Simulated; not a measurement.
## Charge state 0 of V_O in SrO (Fm-3m)

Aim: the structure, spin and electronic states of V_O in SrO (Fm-3m) with charge 0. The model is a cell of 54 host atoms with 1 O taken out.

Method: plane-wave PAW DFT, r2SCAN; relaxation and single points of a defect supercell.

### Step 1. The structure

The cell holds 53 atoms: 27 Sr and 26 O. Its edges and angles: a = 10.782 Å, b = 10.782 Å, c = 10.782 Å, α = 60.0°, β = 60.0°, γ = 60.0°. It derives from SrO (space group Fm-3m). Nearest the centre at fractional (0.667, 0.667, 0.333): Sr27 at 2.54 Å, Sr31 at 2.54 Å, Sr43 at 2.54 Å, Sr33 at 2.54 Å, Sr49 at 2.54 Å, Sr45 at 2.54 Å, O14 at 3.59 Å, O10 at 3.59 Å.

Screening for the image-charge correction: ε∞ = 3.86, ε0 = 21.43, computed on the host (DFPT, PBEsol, on the r2SCAN cell), and a cell off the functional's own equilibrium shifts the ionic part.

The relaxed host is scaled by −1.5 % along all axes; the dielectric constants are those of the unstrained host.

The cell's shortest repeat is 10.8 Å.

### Step 2. Relaxing the atoms, r2SCAN

Random displacements of about 0.05 Å break the site symmetry at the start, so that the relaxation can reach a distorted minimum if there is one. Forces are taken at one point at (¼, ¼, ¼).

Contents of q0.relax/input.yaml:

```yaml
crystal:
  lattice:
    - [0.0, 7.6243018, 7.6243018]
    - [7.6243018, 0.0, 7.6243018]
    - [7.6243018, 7.6243018, 0.0]
  atoms:
    - { symbol: Sr, position: [0.16666667, 0.16666667, 0.16666667] }
    - { symbol: O, position: [0.0, 0.0, 0.0] }
    - { symbol: Sr, position: [0.16666667, 0.16666667, 0.5] }
    - { symbol: O, position: [0.0, 0.0, 0.33333333] }
    - { symbol: Sr, position: [0.16666667, 0.16666667, 0.83333333] }
    - { symbol: O, position: [0.0, 0.0, 0.66666667] }
    - { symbol: Sr, position: [0.16666667, 0.5, 0.16666667] }
    - { symbol: O, position: [0.0, 0.33333333, 0.0] }
    - { symbol: Sr, position: [0.16666667, 0.5, 0.5] }
    - { symbol: O, position: [0.0, 0.33333333, 0.33333333] }
    - { symbol: Sr, position: [0.16666667, 0.5, 0.83333333] }
    - { symbol: O, position: [0.0, 0.33333333, 0.66666667] }
    - { symbol: Sr, position: [0.16666667, 0.83333333, 0.16666667] }
    - { symbol: O, position: [0.0, 0.66666667, 0.0] }
    - { symbol: Sr, position: [0.16666667, 0.83333333, 0.5] }
    - { symbol: O, position: [0.0, 0.66666667, 0.33333333] }
    - { symbol: Sr, position: [0.16666667, 0.83333333, 0.83333333] }
    - { symbol: O, position: [0.0, 0.66666667, 0.66666667] }
    - { symbol: Sr, position: [0.5, 0.16666667, 0.16666667] }
    - { symbol: O, position: [0.33333333, 0.0, 0.0] }
    - { symbol: Sr, position: [0.5, 0.16666667, 0.5] }
    - { symbol: O, position: [0.33333333, 0.0, 0.33333333] }
    - { symbol: Sr, position: [0.5, 0.16666667, 0.83333333] }
    - { symbol: O, position: [0.33333333, 0.0, 0.66666667] }
    - { symbol: Sr, position: [0.5, 0.5, 0.16666667] }
    - { symbol: O, position: [0.33333333, 0.33333333, 0.0] }
    - { symbol: Sr, position: [0.5, 0.5, 0.5] }
    - { symbol: O, position: [0.33333333, 0.33333333, 0.33333333] }
    - { symbol: Sr, position: [0.5, 0.5, 0.83333333] }
    - { symbol: O, position: [0.33333333, 0.33333333, 0.66666667] }
    - { symbol: Sr, position: [0.5, 0.83333333, 0.16666667] }
    - { symbol: O, position: [0.33333333, 0.66666667, 0.0] }
    - { symbol: Sr, position: [0.5, 0.83333333, 0.5] }
    - { symbol: O, position: [0.33333333, 0.66666667, 0.33333333] }
    - { symbol: Sr, position: [0.5, 0.83333333, 0.83333333] }
    - { symbol: O, position: [0.33333333, 0.66666667, 0.66666667] }
    - { symbol: Sr, position: [0.83333333, 0.16666667, 0.16666667] }
    - { symbol: O, position: [0.66666667, 0.0, 0.0] }
    - { symbol: Sr, position: [0.83333333, 0.16666667, 0.5] }
    - { symbol: O, position: [0.66666667, 0.0, 0.33333333] }
    - { symbol: Sr, position: [0.83333333, 0.16666667, 0.83333333] }
    - { symbol: O, position: [0.66666667, 0.0, 0.66666667] }
    - { symbol: Sr, position: [0.83333333, 0.5, 0.16666667] }
    - { symbol: O, position: [0.66666667, 0.33333333, 0.0] }
    - { symbol: Sr, position: [0.83333333, 0.5, 0.5] }
    - { symbol: O, position: [0.66666667, 0.33333333, 0.33333333] }
    - { symbol: Sr, position: [0.83333333, 0.5, 0.83333333] }
    - { symbol: O, position: [0.66666667, 0.33333333, 0.66666667] }
    - { symbol: Sr, position: [0.83333333, 0.83333333, 0.16666667] }
    - { symbol: O, position: [0.66666667, 0.66666667, 0.0] }
    - { symbol: Sr, position: [0.83333333, 0.83333333, 0.5] }
    - { symbol: Sr, position: [0.83333333, 0.83333333, 0.83333333] }
    - { symbol: O, position: [0.66666667, 0.66666667, 0.66666667] }
  host:
    repeats: [3, 3, 3]
    atoms:
      - { symbol: Sr, position: [0.5, 0.5, 0.5] }
      - { symbol: O, position: [0.0, 0.0, 0.0] }
basis:
  ecutwfc: 500
  xc_grid: 2
hamiltonian:
  xc: r2scan
  pseudopotentials: { kind: paw, paw: { folder: soft_1 } }
kpoints:
  mp_grid: { grid: [1, 1, 1], shift: [0.25, 0.25, 0.25] }
scf:
  occupations: { method: fixed }
  max_iter: 60
output:
  forces: true
  charged_corrections:
    epsilon: 3.86
    static_epsilon: 21.43
    defect_position: [0.666667, 0.666667, 0.333333]
relax:
  f_tol: 0.02
  max_steps: 80
  random_displacement: { amplitude: 0.05, seed: 9101 }
checkpoint:
  write: "../q0.relax.run"
  compress: false
  write_wavefunctions: true
  write_every: 100000
```

Command:

```bash
> dft run input.yaml --threads 4 --pin off --max-ram 15073MiB --backend cpu --events-out ev --progress --plain --runs-dir out
```

Numbers of over 12 decimals in the logs are rounded to 6 here.

The log of the run:

```text
[... repeated set-up lines and file paths are left out, and long positions are rounded to six places ...]
Engine: dft, aarch64-unknown-linux-gnu
Pseudopotentials: kind: paw
Pseudopotential: Sr, paw, valence charge 10, recommended cutoff 500 eV (meta_gga), soft_1/Sr.paw
Pseudopotential: O, paw, valence charge 6, recommended cutoff 500 eV (meta_gga), soft_1/O.paw
Functional definition: r2SCAN
  parameter k0 = 0.174
  parameter k1 = 0.065
  parameter a1 = 4.9479
  exchange = r2scan_x(k0 = k0, k1 = k1, a1 = a1)
  correlation = r2scan_c
Crystal: 53 atoms, lattice volume = 886.401 Å³
Basis set: ecut = 500 eV, 22419 PW (Γ), exchange–correlation on 160×160×160 points (8 copies of the dense FFT grid, shifted against one another)
Bands: 266, of which v1, the nominal top of the filled ones, is band 213 counted from 1 (212 counted from 0)
Symmetry: 1 space group operations
k-points: 1
Non-local potential: Sr, projectors of the file, l = 0: 3, l = 1: 2, l = 2: 2
Non-local potential: O, projectors of the file, l = 0: 2, l = 1: 2, l = 2: 1
PAW form: soft (Blöchl's): semilocal exchange-correlation on the pseudo side does not see the compensation charge
PAW frozen core: Sr, regenerated for the run's functional (the file was generated under x = pbe(κ = 0.804, μ = 0.219515), c = pbe(β = 0.066725))
PAW frozen core: O, regenerated for the run's functional (the file was generated under x = pbe(κ = 0.804, μ = 0.219515), c = pbe(β = 0.066725))
PAW one-centre angular grid: Sr, 302 points (default); XC on 160 Gauss nodes
PAW one-centre angular grid: O, 302 points (default); XC on 160 Gauss nodes
Initial density: superposition of atomic densities (chi_scale 0.1, normalization cell, long waves kept (reshape's long-wave potential 0.34 eV rms))
Initial wavefunctions: pseudopotential atomic-orbital guess
Functional: x = r2scan, c = r2scan; τ floored in thin density (d = 2e-4 eV/Å³)
SCF iter   1: F=—  HF=-110857.639854 eV  |F-HF|=—  |Δ(HF+E_count)|=         —  Δρ=7.53e-2  dr2=4.50e1  dr2_τ=1.93e0  ethr=3.10e-3  ⟨swp⟩=7.0  Hψ=950  notcnv=0  defer=53
preconditioner: auto → Resta (q_TF=auto, 2.415 Å⁻¹)  ε∞=3.2  [insulator: Δε(μ)=2.329 eV  Ē_g=16.159 eV  n_scr=180 (ndim 8)  ℏωp=24.1 eV  f_vac=0.000  ε∞_Penn≈3.2]
SCF iter   2: F=—  HF=-110856.043161 eV  |F-HF|=—  |Δ(HF+E_count)|=    1.60e0  Δρ=3.06e-2  dr2=1.04e1  dr2_τ=1.37e0  ethr=3.10e-3  ⟨swp⟩=4.0  Hψ=520  notcnv=0  defer=53
SCF iter   3: F=—  HF=-110855.787404 eV  |F-HF|=—  |Δ(HF+E_count)|=   2.56e-1  Δρ=1.57e-2  dr2=2.58e0  dr2_τ=1.22e-1  ethr=2.45e-3  ⟨swp⟩=6.0  Hψ=382  notcnv=0  defer=50
SCF iter   4: F=—  HF=-110856.512515 eV  |F-HF|=—  |Δ(HF+E_count)|=   7.25e-1  Δρ=4.13e-3  dr2=1.50e-1  dr2_τ=1.41e-2  ethr=6.05e-4  ⟨swp⟩=4.0  Hψ=304  notcnv=0  defer=52
SCF iter   5: F=—  HF=-110856.546225 eV  |F-HF|=—  |Δ(HF+E_count)|=   3.37e-2  Δρ=2.33e-3  dr2=3.87e-2  dr2_τ=4.58e-3  ethr=3.53e-5  ⟨swp⟩=7.0  Hψ=656  notcnv=0  defer=50
SCF iter   6: F=—  HF=-110856.539241 eV  |F-HF|=—  |Δ(HF+E_count)|=   6.98e-3  Δρ=4.41e-4  dr2=1.06e-3  dr2_τ=2.02e-4  ethr=9.09e-6  ⟨swp⟩=2.0  Hψ=454  notcnv=0  defer=51
SCF iter   7: F=—  HF=-110856.541564 eV  |F-HF|=—  |Δ(HF+E_count)|=   2.32e-3  Δρ=1.25e-4  dr2=8.89e-5  dr2_τ=2.52e-5  ethr=2.49e-7  ⟨swp⟩=2.0  Hψ=409  notcnv=0  defer=51
SCF iter   8: F=-110856.541577 eV  HF=-110856.541580 eV  |F-HF|=3.22e-6  |Δ(HF+E_count)|=   1.61e-5  Δρ=3.46e-5  dr2=8.03e-6  dr2_τ=1.31e-6  ethr=2.35e-9  ⟨swp⟩=10.0  Hψ=1521  notcnv=0
SCF 1 converged in 8 iterations: F = -110856.541577 eV  dr2 = 8.03e-6
  greatest PAW one-centre occupation: 0.989 electrons in one spin orbital (limit 2), on the Sr atom at site 44 (counted from 0), in its partial waves of l = 0
relax step   1: F+E_penalty+E_count = -110856.54157726 eV  Δ(F+E_penalty+E_count) = +0.000e0 eV  max|allowed force component| = 1.226e0 eV/Å  Δτ_max = 0.0000 Å  (8 SCF iters, dr2 threshold 1.00e-5 eV, accepted)
[... the SCF cycles and remarks between the steps are left out from here to the last step ...]
relax step   2: F+E_penalty+E_count = -110856.83266652 eV  Δ(F+E_penalty+E_count) = -2.911e-1 eV  max|allowed force component| = 1.255e0 eV/Å  Δτ_max = 0.1949 Å  (6 SCF iters, dr2 threshold 9.40e-5 eV, accepted)
relax step   3: F+E_penalty+E_count = -110857.19762929 eV  Δ(F+E_penalty+E_count) = -3.650e-1 eV  max|allowed force component| = 3.365e-2 eV/Å  Δτ_max = 0.1046 Å  (6 SCF iters, dr2 threshold 9.85e-5 eV, accepted)
relax step   4: F+E_penalty+E_count = -110857.19763462 eV  Δ(F+E_penalty+E_count) = -5.332e-6 eV  max|allowed force component| = 3.350e-2 eV/Å  Δτ_max = 0.0000 Å  (4 SCF iters, accepted)
SCF iter   1: F=—  HF=-110857.194070 eV  |F-HF|=—  |Δ(HF+E_count)|=         —  Δρ=4.74e-4  dr2=1.27e-3  dr2_τ=2.21e-2  ethr=7.64e-6  ⟨swp⟩=6.0  Hψ=589  notcnv=0  defer=51
SCF iter   2: F=—  HF=-110857.197211 eV  |F-HF|=—  |Δ(HF+E_count)|=   3.14e-3  Δρ=2.14e-4  dr2=2.94e-4  dr2_τ=2.64e-5  ethr=2.98e-7  ⟨swp⟩=2.0  Hψ=499  notcnv=0  defer=51
SCF iter   3: F=—  HF=-110857.197172 eV  |F-HF|=—  |Δ(HF+E_count)|=   3.87e-5  Δρ=8.07e-5  dr2=4.13e-5  dr2_τ=7.91e-6  ethr=6.90e-8  ⟨swp⟩=2.0  Hψ=379  notcnv=0  defer=50
SCF iter   4: F=—  HF=-110857.198831 eV  |F-HF|=—  |Δ(HF+E_count)|=   1.66e-3  Δρ=3.23e-5  dr2=6.93e-6  dr2_τ=1.10e-6  ethr=9.70e-9  ⟨swp⟩=2.0  Hψ=405  notcnv=0  defer=50
SCF iter   5: F=—  HF=-110857.198833 eV  |F-HF|=—  |Δ(HF+E_count)|=   2.31e-6  Δρ=1.01e-5  dr2=7.08e-7  dr2_τ=9.25e-8  ethr=1.63e-9  ⟨swp⟩=2.0  Hψ=397  notcnv=0  defer=50
SCF iter   6: F=-110857.198834 eV  HF=-110857.198834 eV  |F-HF|=1.70e-8  |Δ(HF+E_count)|=   4.31e-7  Δρ=2.24e-6  dr2=3.61e-8  dr2_τ=2.97e-9  ethr=2.35e-11  ⟨swp⟩=4.0  Hψ=1073  notcnv=0
SCF 5 converged in 6 iterations: F = -110857.198834 eV  dr2 = 3.61e-8
relax step   5: F+E_penalty+E_count = -110857.19883379 eV  Δ(F+E_penalty+E_count) = -1.199e-3 eV  max|allowed force component| = 1.598e-2 eV/Å  Δτ_max = 0.0077 Å  (6 SCF iters, accepted)
NSCF: frozen V_eff on 1 k-points
the band table was solved once a step of the walk had ended and its energy, with any forces and stress, was formed, with the checks that follow a solve (1386 applications of the Hamiltonian). They found nothing against the state; [...]
iter 1 solved again at ethr=8.52e-12 eV; its pass at ethr=3.10e-3 eV (dr2=3.63e-8 eV) is discarded
SCF iter   1: F=—  HF=-110857.198834 eV  |F-HF|=—  |Δ(HF+E_count)|=         —  Δρ=2.24e-6  dr2=3.61e-8  dr2_τ=2.98e-9  ethr=8.52e-12  ⟨swp⟩=1.0  Hψ=738  notcnv=0
SCF iter   2: F=-110857.198834 eV  HF=-110857.198834 eV  |F-HF|=8.32e-9  |Δ(HF+E_count)|=   1.38e-8  Δρ=1.31e-6  dr2=1.36e-8  dr2_τ=9.42e-10  ethr=8.48e-12  ⟨swp⟩=3.0  Hψ=562  notcnv=0
SCF 6 converged in 2 iterations: F = -110857.198834 eV  dr2 = 1.36e-8
NSCF: frozen V_eff on 1 k-points
the band table was solved once a step of the walk had ended and its energy, with any forces and stress, was formed, with the checks that follow a solve (946 applications of the Hamiltonian). They found nothing against the state; [...]
SCF converged after 2 iterations
Free energy (F): -110857.198834 eV
Harris-Foulkes:  -110857.198834 eV  (|F-HF|=8.32e-9)
Internal energy: -110857.198834 eV  (E = F + TS)
E sigma→0 (E₀):  -110857.198834 eV
Fermi energy:    11.209839 eV
--- Per-component energies (eV) ---
  E_band       = -1717.304346
  E_kinetic    = 10830.175554
  E_local      = -23541.669774  (includes V_loc(G=0)·N_el)
  E_nonlocal   = 7632.832950
  E_hartree    = 6321.322019
  E_xc         = -6370.274375
  E_vxc        = -7360.889437  (∫ρ·V_xc dr)
  E_paw        = -77500.659990  (= ΣΔE_a)
  E_vpaw       = -2339.222143  (= ΣTr[D̂ρ^β])
  E_aug_tail   = 0.007059  (compensation charges beyond the density's cutoff)
  E_vtau       = 418.816244  (kinetic-family band-sum trace: ∫τ·v_τ [+ j·A + Jᵃ·Aᵃ] dr)
  E_ewald      = -28224.158830
  E_core_change = -4.773447  (= ΣΔE_core)
  E_smearing   = -0.000000  (= −TS)
  E_closure    = 0.000000  (closes the sum)
  Σ components = -110857.198834   (vs F -110857.198834, Δ=0.00e0)
--- Forces (eV/Å), atoms counted from 1 ---
  atom   1  Sr    -0.00148115    -0.00054713     0.00258029
  atom   2  O      0.00029056     0.00125423     0.00230432
  [... 7 atoms left out ...]
  atom  10  O      0.00106926    -0.00007121     0.00228516
  [... 3 atoms left out ...]
  atom  14  O     -0.00316199     0.00250134     0.00072620
  [... 1 atom left out ...]
  atom  16  O     -0.00024505     0.00143327     0.00225372
  [... 10 atoms left out ...]
  atom  27  Sr    -0.00305358     0.00626905     0.00694365
  [... 3 atoms left out ...]
  atom  31  Sr     0.00088370     0.00235661     0.00095981
  [... 1 atom left out ...]
  atom  33  Sr     0.00121077    -0.00023183    -0.00788364
  [... 9 atoms left out ...]
  atom  43  Sr    -0.00110411    -0.00929790    -0.01033325
  [... 1 atom left out ...]
  atom  45  Sr     0.00478321     0.00048383    -0.01598696
  [... 3 atoms left out ...]
  atom  49  Sr     0.00213722    -0.00559275     0.00694739
  [... 3 atoms left out ...]
  atom  53  O      0.00019870     0.00038728    -0.00093143
  max |Σ_I F_I| component: 3.51e-4 eV/Å
--- Band table (eV) ---
  k-point 0: bands = ["-25.2764", "-25.2089", "-25.1835", "-25.1833", [... 258 left out ...] "16.1922", "16.2723", "16.3103", "16.3106"]
--- Relaxed structure (5 steps of the walk, 5 accepted, 0 SCFs on fresh bases) ---
  F+E_penalty+E_count = -110857.19883379 eV   max|allowed force component| = 1.598e-2 eV/Å
  atoms:
    - { symbol: Sr, position: [0.167096, 0.166860, 0.166589] }
    - { symbol: O, position: [0.000831, 0.000533, -0.000896] }
    [... 7 atoms left out ...]
    - { symbol: O, position: [0.001186, 0.332801, 0.333105] }
    [... 3 atoms left out ...]
    - { symbol: O, position: [0.001100, 0.666875, -0.000893] }
    [... 1 atom left out ...]
    - { symbol: O, position: [0.001177, 0.666992, 0.333247] }
    [... 10 atoms left out ...]
    - { symbol: Sr, position: [0.496560, 0.496498, 0.503154] }
    [... 3 atoms left out ...]
    - { symbol: Sr, position: [0.496690, 0.836829, 0.162695] }
    [... 1 atom left out ...]
    - { symbol: Sr, position: [0.497199, 0.837298, 0.503394] }
    [... 9 atoms left out ...]
    - { symbol: Sr, position: [0.837296, 0.496453, 0.162748] }
    [... 1 atom left out ...]
    - { symbol: Sr, position: [0.837707, 0.496948, 0.503306] }
    [... 3 atoms left out ...]
    - { symbol: Sr, position: [0.837514, 0.837118, 0.163156] }
    [... 3 atoms left out ...]
    - { symbol: O, position: [0.667320, 0.667044, 0.667093] }
```

Elapsed: 90 s, on 4 threads of Arm Neoverse V2, shared host; peak memory 2.1 GiB; 5.8 min of CPU time.

Step by step:

```
step  energy less that of the first step (eV)  largest force component (eV/Å)
   1                                   0.0000                          1.2262
   2                                  -0.2911                          1.2552
   3                                  -0.6561                          0.0337
   4                                  -0.6561                          0.0335
   5                                  -0.6573                          0.0160
```

The atoms that moved most (Å, from the sites as typed, ahead of the random displacement, the mean shift of all atoms taken out):

```
atom      dx      dy      dz  length
Sr27  -0.002  -0.004  -0.058   0.058
Sr31  -0.003  -0.057  -0.003   0.057
Sr45   0.002   0.057   0.005   0.057
Sr33   0.056   0.003   0.004   0.057
Sr43  -0.057  -0.001  -0.002   0.057
Sr49   0.002   0.003   0.056   0.056
 O40   0.007   0.003   0.007   0.010
 O53   0.006   0.007   0.003   0.010
```

The largest force component ends at 0.0160 eV/Å, within the tolerance of 0.02 eV/Å. The energy fell by 0.66 eV, counted from the randomly displaced start.

The atoms nearest to the centre after the run:

```
atom  distance (Å)
Sr27         2.594
Sr31         2.597
Sr33         2.598
Sr43         2.598
Sr45         2.600
Sr49         2.602
 O36         3.598
 O34         3.599
 O48         3.600
 O46         3.600
 O22         3.601
 O50         3.602
 O10         3.603
 O38         3.604
 O53         3.604
 O14         3.605
```

(Continued in part 2 of 2.)

[Logs are printed without paths, hosts, clocks, repeated set-up lines and the standing remarks that a program may print on its own settings, such as how far it seeks lower states.]

[Hosts, paths, dates, database ids (printed as entryN), source tags and the programs' standing remarks are cut or masked in the printed files.]

[A defect's name tells the site on which it was built; relaxed atoms can leave that site.]

[For some hosts the program warned that the k-mesh of the response run may be too coarse for force constants and the static dielectric constant; such warnings are not shown here.]
